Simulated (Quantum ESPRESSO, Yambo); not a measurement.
AlN (P6_3mc), treated twice.

The database entry behind the starting cell differs from later determinations by our own check (inner coordinate u about 0.002 short), so it need not match the best structure at ambient conditions.

```xyz
4
Lattice="3.1130 0.0000 0.0000 -1.5565 2.6959 0.0000 0.0000 0.0000 4.9810" Properties=species:S:1:pos:R:3 pbc="T T T"
Al    0.0000    1.7973    0.0000
Al    1.5565    0.8986    2.4905
N     0.0000    1.7973    1.8928
N     1.5565    0.8986    4.3833
```

The cell and positions come from the Crystallography Open Database and are kept as given unless a step says otherwise.

The first (Yambo, G0W0 on PBE, norm-conserving files, 6×6×4 mesh, 117 bands, screening to 142.9 eV, Godby-Needs plasmon pole) moved the gap on the mesh from 4.22 eV to 5.54 eV.

**Question.** What gap does the second give (Yambo, one-shot COHSEX on PBE, norm-conserving files, 6×6×4 mesh, 117 bands, screening to 142.9 eV, static)?

6.82 eV, that is +1.28 eV from the first. The static limit lacks the factor Z and usually overshoots.

In the one-shot COHSEX run levels were corrected at 1 k point alone, so a gap called «on the mesh» is the least over those, and an edge elsewhere would be missed.

Wall times in the study that this comes from, which may hold more runs than are used here (PBE, AlN, 4 atoms, k-mesh 6×6×4, cutoff 72 Ry), all on 4 MPI ranks of Arm Neoverse V1, shared host:

| program | run | bands | wall time |
| --- | --- | --- | --- |
| Quantum ESPRESSO's pw.x | SCF | – | 5.9 s |
| Quantum ESPRESSO's pw.x | states at fixed density | 276 | 57 s |

Each time is that of one step. Some steps read the files of earlier runs, which need not all be listed here.

[Paths, hosts, dates, memory and timing lines, banners, echoed tables and standing remarks are left out of the program output.]

[Logs are printed without paths, hosts, clocks, repeated set-up lines and the standing remarks that a program may print on its own settings, such as how far it seeks lower states.]

[Runs of the session that timed out or met a known fault of the program may be left out.]

[Hosts, paths, dates, database ids (printed as entryN), source tags and the programs' standing remarks are cut or masked in the printed files.]

[This study's Quantum ESPRESSO runs used version 7.5.]
